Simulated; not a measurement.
Records of electronic-structure calculations.

**Lattice dynamics of YN (Fm-3m)**

The structure is cubic, space group Fm-3m (No. 225). Conventional cell: a = 4.856 Å, b = 4.856 Å, c = 4.856 Å, α = 90.00°, β = 90.00°, γ = 90.00°. Nearest to Y lie 6 N at 2.43 Å. N has 6 Y at 2.43 Å nearest. Farther neighbours and most contacts between anions are not listed.

```yaml
method: DFT PBEsol, scalar-relativistic, plane waves, PAW
program: unnamed code
settings_of_one_run: cutoff 420 eV, 12×12×12 k-mesh, 4×4×4 q-mesh, Gaussian occupations, smearing width 0.01 eV
cost: 5 runs, 2.7 min in all on 4 threads of Arm Neoverse V1, shared host (the runs of this entry)
notes: These are harmonic frequencies at zero temperature: anharmonic shifts, linewidths and thermal expansion are left out.
space_group_after_relaxation_within_0p01_a: Fm-3m
volume_per_atom: 14.3 Å³
gap_on_the_k_mesh: 0.0755 eV
highest_optical_mode_at_the_zone_centre_no_lo_to_term: 168 cm⁻¹
lowest_optical_zone_centre_mode: 168 cm⁻¹
lowest_mode_on_the_q_mesh_acoustic_modes_at_gamma_apart: 107 cm⁻¹
highest_frequency_on_the_path_or_at_a_solved_wavevector: 564 cm⁻¹
zero_point_energy_per_atom: 54.3 meV
heat_capacity_at_300_k: 20.9 J/(mol atoms K)
vibrational_entropy_at_300_k: 21.5 J/(mol atoms K)
debye_temperature_second_moment: 594 K
imaginary_modes_on_the_4x4x4_q_mesh: none
```

The structure is a minimum as far as tested: no mode is imaginary at the 8 irreducible wavevectors of the 4×4×4 mesh, and the softest away from the acoustic zeros lies at 107 cm⁻¹. Without the field, the optical modes at Γ form one degenerate level at 168 cm⁻¹.

[Logs are printed without paths, hosts, clocks, repeated set-up lines and the standing remarks that a program may print on its own settings, such as how far it seeks lower states.]

[Hosts, paths, dates, database ids (printed as entryN), source tags and the programs' standing remarks are cut or masked in the printed files.]
